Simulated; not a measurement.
## Charge state 0 of Te_O in ZrO2 (Pca2_1)

One charge state (0) of a substitutional impurity in ZrO2 (Pca2_1), run in a cell of 96 host atoms with 1 O taken out and 1 Te put in.

Calculated with an electronic-structure code; plane-wave PAW DFT, PBEsol and r2SCAN; relaxation and single points of a defect supercell.

## Step 1: The structure

The cell holds 96 atoms: 32 Zr, 63 O and 1 Te. Cell: a = 10.514 Å, b = 11.386 Å, c = 10.141 Å, α = 90.0°, β = 90.0°, γ = 62.5°. It derives from ZrO2 (space group Pca2_1). Nearest the centre at fractional (0.269, 0.731, 0.500): Te48 at 0.00 Å, Zr4 at 2.13 Å, Zr32 at 2.13 Å, Zr29 at 2.24 Å, Zr1 at 2.25 Å, O41 at 2.53 Å, O9 at 2.54 Å, O33 at 2.54 Å.

The host's dielectric constants go in as inputs: (5.41, 5.73, 5.43) for the electrons alone, (22.67, 29.02, 27.41) with the ions, from a response run on this crystal (DFPT, PBEsol) at that run's own cell.

The cell's shortest repeat is 10.1 Å.

## Step 2: Relaxation, PBEsol

Each atom starts 0.05 Å or so off its site in a random direction. Forces are taken at one point at (¼, ¼, ¼).

q0.relax/input.yaml

```yaml
crystal:
  lattice:
    - [10.51374464, 0.0, 0.0]
    - [5.25687232, 10.1001496, 0.0]
    - [0.0, 0.0, 10.14110943]
  atoms:
    - { symbol: Zr, position: [0.08243083, 0.86641349, 0.37366261] }
    - { symbol: Zr, position: [0.33243083, 0.36641349, 0.37366261] }
    - { symbol: Zr, position: [0.19884432, 0.13358651, 0.37366261] }
    - { symbol: Zr, position: [0.44884432, 0.63358651, 0.37366261] }
    - { symbol: Zr, position: [0.16756917, 0.63358651, 0.12366261] }
[... 2 atom lines left out ...]
    - { symbol: Zr, position: [0.30115568, 0.86641349, 0.12366261] }
    - { symbol: O, position: [0.2504575, 0.73094175, 0.25003859] }
[... 1 atom line left out ...]
    - { symbol: O, position: [0.20105873, 0.96502243, 0.30429929] }
    - { symbol: O, position: [0.45105873, 0.46502243, 0.30429929] }
    - { symbol: O, position: [0.16608115, 0.53497757, 0.30429929] }
    - { symbol: O, position: [0.41608115, 0.03497757, 0.30429929] }
[... 1 atom line left out ...]
    - { symbol: O, position: [0.48139925, 0.76905825, 0.25003859] }
[... 7 atom lines left out ...]
    - { symbol: O, position: [0.26860075, 0.73094175, 3.859e-05] }
    - { symbol: Zr, position: [0.08243083, 0.86641349, 0.87366261] }
[... 2 atom lines left out ...]
    - { symbol: Zr, position: [0.44884432, 0.63358651, 0.87366261] }
    - { symbol: Zr, position: [0.16756917, 0.63358651, 0.62366261] }
[... 2 atom lines left out ...]
    - { symbol: Zr, position: [0.30115568, 0.86641349, 0.62366261] }
    - { symbol: O, position: [0.2504575, 0.73094175, 0.75003859] }
[... 1 atom line left out ...]
    - { symbol: O, position: [0.20105873, 0.96502243, 0.80429929] }
    - { symbol: O, position: [0.45105873, 0.46502243, 0.80429929] }
    - { symbol: O, position: [0.16608115, 0.53497757, 0.80429929] }
[... 2 atom lines left out ...]
    - { symbol: O, position: [0.48139925, 0.76905825, 0.75003859] }
    - { symbol: O, position: [0.08391885, 0.96502243, 0.55429929] }
    - { symbol: O, position: [0.33391885, 0.46502243, 0.55429929] }
    - { symbol: O, position: [-0.0004575, 0.76905825, 0.50003859] }
[... 1 atom line left out ...]
    - { symbol: O, position: [0.04894127, 0.53497757, 0.55429929] }
    - { symbol: O, position: [0.29894127, 0.03497757, 0.55429929] }
    - { symbol: O, position: [0.01860075, 0.23094175, 0.50003859] }
    - { symbol: Te, position: [0.26860075, 0.73094175, 0.50003859] }
    - { symbol: Zr, position: [0.58243083, 0.86641349, 0.37366261] }
[... 2 atom lines left out ...]
    - { symbol: Zr, position: [0.94884432, 0.63358651, 0.37366261] }
[... 8 atom lines left out ...]
    - { symbol: O, position: [0.66608115, 0.53497757, 0.30429929] }
    - { symbol: O, position: [0.91608115, 0.03497757, 0.30429929] }
[... 1 atom line left out ...]
    - { symbol: O, position: [0.98139925, 0.76905825, 0.25003859] }
[... 12 atom lines left out ...]
    - { symbol: Zr, position: [0.66756917, 0.63358651, 0.62366261] }
    - { symbol: Zr, position: [0.91756917, 0.13358651, 0.62366261] }
    - { symbol: Zr, position: [0.55115568, 0.36641349, 0.62366261] }
    - { symbol: Zr, position: [0.80115568, 0.86641349, 0.62366261] }
[... 4 atom lines left out ...]
    - { symbol: O, position: [0.66608115, 0.53497757, 0.80429929] }
    - { symbol: O, position: [0.91608115, 0.03497757, 0.80429929] }
[... 1 atom line left out ...]
    - { symbol: O, position: [0.98139925, 0.76905825, 0.75003859] }
[... 2 atom lines left out ...]
    - { symbol: O, position: [0.4995425, 0.76905825, 0.50003859] }
[... 1 atom line left out ...]
    - { symbol: O, position: [0.54894127, 0.53497757, 0.55429929] }
    - { symbol: O, position: [0.79894127, 0.03497757, 0.55429929] }
    - { symbol: O, position: [0.51860075, 0.23094175, 0.50003859] }
    - { symbol: O, position: [0.76860075, 0.73094175, 0.50003859] }
  host:
    repeats: [2, 1, 2]
    atoms:
      - { symbol: Zr, position: [0.16486166, 0.86641349, 0.74732522] }
      - { symbol: Zr, position: [0.66486166, 0.36641349, 0.74732522] }
      # ... 22 more atoms of the perfect host
basis:
  ecutwfc: 420
  xc_grid: 2
hamiltonian:
  xc: pbesol
  pseudopotentials: { kind: paw, paw: { folder: soft_1 }, xc_functional: pbe }
kpoints:
  mp_grid: { grid: [1, 1, 1], shift: [0.25, 0.25, 0.25] }
scf:
  occupations: { method: fixed }
  max_iter: 100
output:
  forces: true
  charged_corrections:
    epsilon: [5.41, 5.73, 5.43]
    static_epsilon: [22.67, 29.02, 27.41]
    defect_position: [0.268601, 0.730942, 0.500039]
relax:
  f_tol: 0.02
  max_steps: 80
  random_displacement: { amplitude: 0.05, seed: 4944 }
checkpoint:
  write: "../q0.relax.run"
  compress: false
  write_wavefunctions: true
  write_every: 100000
```

Launch:

```sh
> dft run input.yaml --threads 8 --pin off --max-ram 22609MiB --backend cpu --events-out ev --progress --plain --runs-dir out
```

Numbers of over 12 decimals in the logs are rounded to 6 here.

What it wrote:

```text
[... repeated set-up lines and file paths are left out, and long positions are rounded to six places ...]
Engine: dft, aarch64-unknown-linux-gnu
Pseudopotentials: kind: paw
Pseudopotential: Zr, paw, valence charge 12, recommended cutoff 420 eV (normal), soft_1/Zr.paw
Pseudopotential: O, paw, valence charge 6, recommended cutoff 420 eV (normal), soft_1/O.paw
Pseudopotential: Te, paw, valence charge 16, recommended cutoff 420 eV (normal), soft_1/Te.paw
Functional definition: PBEsol
  exchange = pbesol_x
  correlation = pbesol_c
Crystal: 96 atoms, lattice volume = 1076.888 Å³
Basis set: ecut = 420 eV, 21045 PW (Γ), exchange–correlation on 144×160×144 points (8 copies of the dense FFT grid, shifted against one another)
Bands: 485, of which v1, the nominal top of the filled ones, is band 389 counted from 1 (388 counted from 0)
Symmetry: 1 space group operations
k-points: 1
Non-local potential: Zr, projectors of the file, l = 0: 3, l = 1: 2, l = 2: 2, l = 3: 1
Non-local potential: O, projectors of the file, l = 0: 2, l = 1: 2, l = 2: 1
Non-local potential: Te, projectors of the file, l = 0: 2, l = 1: 2, l = 2: 2, l = 3: 1
PAW form: soft (Blöchl's): semilocal exchange-correlation on the pseudo side does not see the compensation charge
PAW frozen core: Zr, regenerated for the run's functional, and the local potential with it (the file was generated under x = pbe(κ = 0.804, μ = 0.219515), c = pbe(β = 0.066725))
PAW frozen core: O, regenerated for the run's functional, and the local potential with it (the file was generated under x = pbe(κ = 0.804, μ = 0.219515), c = pbe(β = 0.066725))
PAW frozen core: Te, regenerated for the run's functional, and the local potential with it (the file was generated under x = pbe(κ = 0.804, μ = 0.219515), c = pbe(β = 0.066725))
PAW one-centre angular grid: Zr, 590 points (default); XC on 64 Gauss nodes
PAW one-centre angular grid: O, 110 points (default); XC on 64 Gauss nodes
PAW one-centre angular grid: Te, 590 points (default); XC on 64 Gauss nodes
Initial density: superposition of atomic densities (chi_scale 0.1, normalization cell, long waves kept (reshape's long-wave potential 0.46 eV rms))
Initial wavefunctions: pseudopotential atomic-orbital guess
Functional: x = pbesol(κ = 0.804, μ = 0.123457), c = pbesol(β = 0.046)
SCF iter   1: F=—  HF=-174514.873072 eV  |F-HF|=—  |Δ(HF+E_count)|=         —  Δρ=5.68e-2  dr2=6.18e1  ethr=3.10e-3  ⟨swp⟩=6.0  Hψ=1968  notcnv=0  defer=92
preconditioner: auto → Resta (q_TF=auto, 2.584 Å⁻¹)  ε∞=4.3  [insulator: Δε(μ)=1.264 eV  Ē_g=16.573 eV  n_scr=328 (ndim 8)  ℏωp=30.0 eV  f_vac=0.000  ε∞_Penn≈4.3]
SCF iter   2: F=—  HF=-174506.379254 eV  |F-HF|=—  |Δ(HF+E_count)|=    8.49e0  Δρ=3.18e-2  dr2=1.18e1  ethr=3.10e-3  ⟨swp⟩=4.0  Hψ=890  notcnv=0  defer=92
SCF iter   3: F=—  HF=-174505.138796 eV  |F-HF|=—  |Δ(HF+E_count)|=    1.24e0  Δρ=1.63e-2  dr2=2.46e0  ethr=1.52e-3  ⟨swp⟩=3.0  Hψ=742  notcnv=0  defer=90
SCF iter   4: F=—  HF=-174504.838349 eV  |F-HF|=—  |Δ(HF+E_count)|=   3.00e-1  Δρ=6.08e-3  dr2=3.99e-1  ethr=3.16e-4  ⟨swp⟩=2.0  Hψ=758  notcnv=0  defer=93
SCF iter   5: F=—  HF=-174504.817957 eV  |F-HF|=—  |Δ(HF+E_count)|=   2.04e-2  Δρ=1.61e-3  dr2=2.55e-2  ethr=5.13e-5  ⟨swp⟩=3.0  Hψ=628  notcnv=0  defer=94
SCF iter   6: F=—  HF=-174504.833015 eV  |F-HF|=—  |Δ(HF+E_count)|=   1.51e-2  Δρ=9.13e-4  dr2=7.60e-3  ethr=3.28e-6  ⟨swp⟩=2.0  Hψ=653  notcnv=0  defer=94
SCF iter   7: F=—  HF=-174504.834030 eV  |F-HF|=—  |Δ(HF+E_count)|=   1.02e-3  Δρ=2.67e-4  dr2=5.71e-4  ethr=9.77e-7  ⟨swp⟩=2.0  Hψ=737  notcnv=0  defer=94
SCF iter   8: F=—  HF=-174504.834232 eV  |F-HF|=—  |Δ(HF+E_count)|=   2.02e-4  Δρ=6.63e-5  dr2=4.92e-5  ethr=7.34e-8  ⟨swp⟩=2.0  Hψ=756  notcnv=0  defer=94
SCF iter   9: F=-174504.834257 eV  HF=-174504.834260 eV  |F-HF|=2.75e-6  |Δ(HF+E_count)|=   2.71e-5  Δρ=2.78e-5  dr2=7.87e-6  ethr=1.29e-9  ⟨swp⟩=4.0  Hψ=1624  notcnv=0
SCF 1 converged in 9 iterations: F = -174504.834257 eV  dr2 = 7.87e-6
  greatest PAW one-centre occupation: 1.000 electrons in one spin orbital (limit 2), on the Te atom at site 47 (counted from 0), in its partial waves of l = 2
relax step   1: F+E_penalty+E_count = -174504.83425685 eV  Δ(F+E_penalty+E_count) = +0.000e0 eV  max|allowed force component| = 1.056e1 eV/Å  Δτ_max = 0.0000 Å  (9 SCF iters, dr2 threshold 1.00e-5 eV, accepted)
[... the SCF cycles and remarks between the steps are left out from here to the last step ...]
relax step   2: F+E_penalty+E_count = -174512.04814263 eV  Δ(F+E_penalty+E_count) = -7.214e0 eV  max|allowed force component| = 3.911e0 eV/Å  Δτ_max = 0.1926 Å  (6 SCF iters, dr2 threshold 1.00e-4 eV, accepted)
relax step   3: F+E_penalty+E_count = -174515.66909289 eV  Δ(F+E_penalty+E_count) = -3.621e0 eV  max|allowed force component| = 9.936e-1 eV/Å  Δτ_max = 0.1971 Å  (6 SCF iters, dr2 threshold 1.00e-4 eV, accepted)
relax step   4: F+E_penalty+E_count = -174516.33642390 eV  Δ(F+E_penalty+E_count) = -6.673e-1 eV  max|allowed force component| = 5.972e-1 eV/Å  Δτ_max = 0.2000 Å  (6 SCF iters, dr2 threshold 6.37e-5 eV, accepted)
relax step   5: F+E_penalty+E_count = -174516.69811852 eV  Δ(F+E_penalty+E_count) = -3.617e-1 eV  max|allowed force component| = 7.567e-1 eV/Å  Δτ_max = 0.1955 Å  (7 SCF iters, dr2 threshold 2.30e-5 eV, accepted)
relax step   6: F+E_penalty+E_count = -174516.88752596 eV  Δ(F+E_penalty+E_count) = -1.894e-1 eV  max|allowed force component| = 2.766e-1 eV/Å  Δτ_max = 0.2000 Å  (6 SCF iters, dr2 threshold 1.00e-4 eV, accepted)
relax step   7: F+E_penalty+E_count = -174516.94484766 eV  Δ(F+E_penalty+E_count) = -5.732e-2 eV  max|allowed force component| = 3.279e-1 eV/Å  Δτ_max = 0.2000 Å  (7 SCF iters, dr2 threshold 1.02e-5 eV, accepted)
relax step   8: F+E_penalty+E_count = -174516.80347542 eV  Δ(F+E_penalty+E_count) = +1.414e-1 eV  max|allowed force component| = 1.375e0 eV/Å  Δτ_max = 0.1531 Å  (7 SCF iters, dr2 threshold 1.44e-5 eV, rejected (line search))
relax step   9: F+E_penalty+E_count = -174516.98495497 eV  Δ(F+E_penalty+E_count) = -4.011e-2 eV  max|allowed force component| = 2.241e-1 eV/Å  Δτ_max = 0.0758 Å  (9 SCF iters, accepted)
relax step  10: F+E_penalty+E_count = -174516.99914763 eV  Δ(F+E_penalty+E_count) = -1.419e-2 eV  max|allowed force component| = 2.726e-1 eV/Å  Δτ_max = 0.1000 Å  (6 SCF iters, dr2 threshold 2.35e-5 eV, accepted)
relax step  11: F+E_penalty+E_count = -174517.00776342 eV  Δ(F+E_penalty+E_count) = -8.616e-3 eV  max|allowed force component| = 6.085e-2 eV/Å  Δτ_max = 0.0308 Å  (5 SCF iters, dr2 threshold 3.47e-5 eV, accepted)
relax step  12: F+E_penalty+E_count = -174517.00953260 eV  Δ(F+E_penalty+E_count) = -1.769e-3 eV  max|allowed force component| = 2.462e-2 eV/Å  Δτ_max = 0.0202 Å  (7 SCF iters, accepted)
SCF iter   1: F=—  HF=-174517.008341 eV  |F-HF|=—  |Δ(HF+E_count)|=         —  Δρ=3.39e-4  dr2=8.99e-4  ethr=1.15e-6  ⟨swp⟩=5.0  Hψ=935  notcnv=0  defer=94
SCF iter   2: F=—  HF=-174517.008210 eV  |F-HF|=—  |Δ(HF+E_count)|=   1.31e-4  Δρ=1.75e-4  dr2=2.00e-4  ethr=1.16e-7  ⟨swp⟩=2.0  Hψ=712  notcnv=0  defer=92
SCF iter   3: F=—  HF=-174517.008180 eV  |F-HF|=—  |Δ(HF+E_count)|=   2.95e-5  Δρ=8.07e-5  dr2=5.41e-5  ethr=2.57e-8  ⟨swp⟩=2.0  Hψ=750  notcnv=0  defer=92
SCF iter   4: F=—  HF=-174517.010066 eV  |F-HF|=—  |Δ(HF+E_count)|=   1.89e-3  Δρ=1.65e-5  dr2=2.42e-6  ethr=6.96e-9  ⟨swp⟩=2.0  Hψ=641  notcnv=0  defer=92
SCF iter   5: F=—  HF=-174517.010066 eV  |F-HF|=—  |Δ(HF+E_count)|=   7.52e-8  Δρ=4.43e-6  dr2=1.65e-7  ethr=3.12e-10  ⟨swp⟩=2.0  Hψ=753  notcnv=0  defer=92
SCF iter   6: F=-174517.010066 eV  HF=-174517.010066 eV  |F-HF|=4.97e-8  |Δ(HF+E_count)|=   4.30e-8  Δρ=2.89e-6  dr2=7.32e-8  ethr=1.29e-11  ⟨swp⟩=5.0  Hψ=1532  notcnv=0
SCF 13 converged in 6 iterations: F = -174517.010066 eV  dr2 = 7.32e-8
relax step  13: F+E_penalty+E_count = -174517.01006632 eV  Δ(F+E_penalty+E_count) = -5.337e-4 eV  max|allowed force component| = 1.465e-2 eV/Å  Δτ_max = 0.0102 Å  (6 SCF iters, accepted)
NSCF: frozen V_eff on 1 k-points
the band table was solved once a step of the walk had ended and its energy, with any forces and stress, was formed, with the checks that follow a solve (1967 applications of the Hamiltonian). They found nothing against the state; [...]
SCF converged after 6 iterations
Free energy (F): -174517.010066 eV
Harris-Foulkes:  -174517.010066 eV  (|F-HF|=4.97e-8)
Internal energy: -174517.010066 eV  (E = F + TS)
E sigma→0 (E₀):  -174517.010066 eV
Fermi energy:    12.800835 eV
--- Per-component energies (eV) ---
  E_band       = -2385.578476
  E_kinetic    = 21011.899583
  E_local      = -37428.765436  (includes V_loc(G=0)·N_el)
  E_nonlocal   = 5749.067777
  E_hartree    = 13100.048722
  E_xc         = -9568.211357
  E_vxc        = -11753.553794  (∫ρ·V_xc dr)
  E_paw        = -107584.879948  (= ΣΔE_a)
  E_vpaw       = -6164.378354  (= ΣTr[D̂ρ^β])
  E_aug_tail   = 0.048202  (compensation charges beyond the density's cutoff)
  E_ewald      = -59804.118630
  E_core_change = 7.901021  (= ΣΔE_core)
  E_smearing   = -0.000000  (= −TS)
  E_closure    = -0.000000  (closes the sum)
  Σ components = -174517.010066   (vs F -174517.010066, Δ=0.00e0)
--- Forces (eV/Å), atoms counted from 1 ---
  atom   1  Zr     0.00243196    -0.00110719     0.00266391
  atom   2  Zr    -0.00209731     0.00405576     0.00047557
  [... 1 atom left out ...]
  atom   4  Zr     0.01276537    -0.00610323    -0.01324820
  [... 4 atoms left out ...]
  atom   9  O     -0.00116906    -0.00033518    -0.00338447
  [... 19 atoms left out ...]
  atom  29  Zr    -0.00450165     0.00272773    -0.00026818
  [... 2 atoms left out ...]
  atom  32  Zr     0.00944680     0.00238110    -0.00215790
  atom  33  O      0.00252609     0.00000662     0.00106837
  [... 7 atoms left out ...]
  atom  41  O     -0.00285743    -0.00042960     0.00012648
  [... 1 atom left out ...]
  atom  43  O     -0.00074972     0.00071470     0.00125712
  [... 4 atoms left out ...]
  atom  48  Te    -0.01465257     0.00607967     0.01146974
  [... 42 atoms left out ...]
  atom  91  O      0.00537245     0.00273690     0.00195833
  [... 5 atoms left out ...]
  max |Σ_I F_I| component: 3.95e-5 eV/Å
--- Band table (eV) ---
  k-point 0: bands = ["-36.1379", "-36.0321", "-36.0216", "-36.0144", [... 477 left out ...] "18.3505", "18.4069", "18.4815", "18.5331"]
--- Relaxed structure (13 steps of the walk, 12 accepted, 0 SCFs on fresh bases) ---
  F+E_penalty+E_count = -174517.01006632 eV   max|allowed force component| = 1.465e-2 eV/Å
  atoms:
    - { symbol: Zr, position: [0.081988, 0.869803, 0.379392] }
    - { symbol: Zr, position: [0.331926, 0.368137, 0.377079] }
    [... 1 atom left out ...]
    - { symbol: Zr, position: [0.483243, 0.619812, 0.329954] }
    [... 4 atoms left out ...]
    - { symbol: O, position: [0.254037, 0.734531, 0.256016] }
    [... 19 atoms left out ...]
    - { symbol: Zr, position: [0.144324, 0.622847, 0.647974] }
    [... 2 atoms left out ...]
    - { symbol: Zr, position: [0.286304, 0.915475, 0.671670] }
    - { symbol: O, position: [0.225670, 0.746967, 0.775622] }
    [... 7 atoms left out ...]
    - { symbol: O, position: [0.091307, 0.966541, 0.562926] }
    [... 1 atom left out ...]
    - { symbol: O, position: [0.003498, 0.767695, 0.510727] }
    [... 4 atoms left out ...]
    - { symbol: Te, position: [0.327707, 0.691738, 0.542491] }
    [... 42 atoms left out ...]
    - { symbol: O, position: [0.543158, 0.736322, 0.470011] }
    [... 5 atoms left out ...]
```

Run time: 3.8 min. Hardware: 8 threads of Arm Neoverse V2, shared host; peak memory 3.2 GiB; 28 min of CPU time.

Step by step:

```
step  energy less that of the first step (eV)  largest force component (eV/Å)
   1                                   0.0000                         10.5639
   2                                  -7.2139                          3.9112
   3                                 -10.8348                          0.9936
   4                                 -11.5022                          0.5972
   5                                 -11.8639                          0.7567
   6                                 -12.0533                          0.2766
   7                                 -12.1106                          0.3279
   8                                 -11.9692                          1.3750
   9                                 -12.1507                          0.2241
  10                                 -12.1649                          0.2726
  11                                 -12.1735                          0.0608
  12                                 -12.1753                          0.0246
  13                                 -12.1758                          0.0147
```

Relaxation step 8 was tried and not accepted.

The atoms that moved most (Å, from the sites as typed, ahead of the random displacement, the mean shift of all atoms taken out):

```
atom      dx      dy      dz  length
 O93   0.368  -0.472  -0.586   0.838
Te48   0.414  -0.400   0.428   0.717
Zr32   0.101   0.492   0.484   0.697
 Zr4   0.288  -0.143  -0.446   0.550
 O91   0.285  -0.334  -0.307   0.536
 O61   0.167  -0.143  -0.405   0.461
 O35  -0.141   0.153   0.368   0.422
Zr29  -0.302  -0.112   0.244   0.404
```

The largest force component ends at 0.0147 eV/Å, within the tolerance of 0.02 eV/Å. The energy fell by 12.18 eV, counted from the randomly displaced start.

Neighbours of Te48 at the end:

```
atom  distance (Å)
 O33         2.552
 Zr4         2.599
Zr29         2.622
 O91         2.644
Zr32         2.715
 O42         2.781
 O93         2.815
 Zr1         2.947
 O41         2.972
  O9         2.988
 O40         2.995
```

(Continued in part 2 of 2.)

[Logs are printed without paths, hosts, clocks, repeated set-up lines and the standing remarks that a program may print on its own settings, such as how far it seeks lower states.]

[Hosts, paths, dates, database ids (printed as entryN), source tags and the programs' standing remarks are cut or masked in the printed files.]

[A defect's name tells the site on which it was built; relaxed atoms can leave that site.]

[For some hosts the program warned that the k-mesh of the response run may be too coarse for force constants and the static dielectric constant; such warnings are not shown here.]
